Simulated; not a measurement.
An input for the program (Cs2SnBr6 (Fm-3m)):

```yaml
crystal:
  lattice:
    - [0.0, 5.4931416073, 5.4931416073]
    - [5.4931416073, 0.0, 5.4931416073]
    - [5.4931416073, 5.4931416073, 0.0]
  atoms:
    - { symbol: Cs, position: [0.75, 0.75, 0.75] }
    - { symbol: Cs, position: [0.25, 0.25, 0.25] }
    - { symbol: Sn, position: [0.0, 0.0, 0.0] }
    - { symbol: Br, position: [0.23935161, 0.23935161, 0.76064839] }
    - { symbol: Br, position: [0.76064839, 0.76064839, 0.23935161] }
    - { symbol: Br, position: [0.76064839, 0.23935161, 0.23935161] }
    - { symbol: Br, position: [0.23935161, 0.76064839, 0.23935161] }
    - { symbol: Br, position: [0.23935161, 0.76064839, 0.76064839] }
    - { symbol: Br, position: [0.76064839, 0.23935161, 0.76064839] }
  symmetry: { detect: false }
kpoints:
  mp_grid: { grid: [2, 2, 2] }
hamiltonian:
  xc: lda
scf:
  occupations: { method: fixed }
gw:
  n_empty_bands: 349
  ecut_chi: 60
  qp_bands: [v3, c3]
  qp_kpoints: band_edges
  screening: { model: contour_deformation }
```

```sh
dft run input.yaml --threads 3 --pin off --max-ram 92160MiB --backend cuda --events-out ev --progress --plain --runs-dir out --devices 1 --max-vram 13GiB  # rebuilt from the run's record
```

Estimate wall time and host memory on 1 × NVIDIA H100 80GB HBM3 (shared by 6 runs) with 3 threads of AMD EPYC 7R13 (Zen 3), shared host.

It took 15 s; on shared hardware allow 7.6 s to 30 s. Peak host memory was 1.6 GiB. The sizes that set the cost: 6423 plane waves a state, 8 irreducible k points, 386 bands summed, 339 plane waves in the screening and 7 SCF cycles.

The screening grows as filled bands × empty bands × pairs of k points, times the square of the screening basis for the matrix.

[Paths, hosts, dates, memory and timing lines, banners, echoed tables and standing remarks are left out of the program output.]

[Logs are printed without paths, hosts, clocks, repeated set-up lines and the standing remarks that a program may print on its own settings, such as how far it seeks lower states.]

[Runs of the session that timed out or met a known fault of the program may be left out.]

[Cells called generated may have been cut or substituted from an entry of the Crystallography Open Database or the Materials Project.]

[Hosts, paths, dates, database ids (printed as entryN), source tags and the programs' standing remarks are cut or masked in the printed files.]
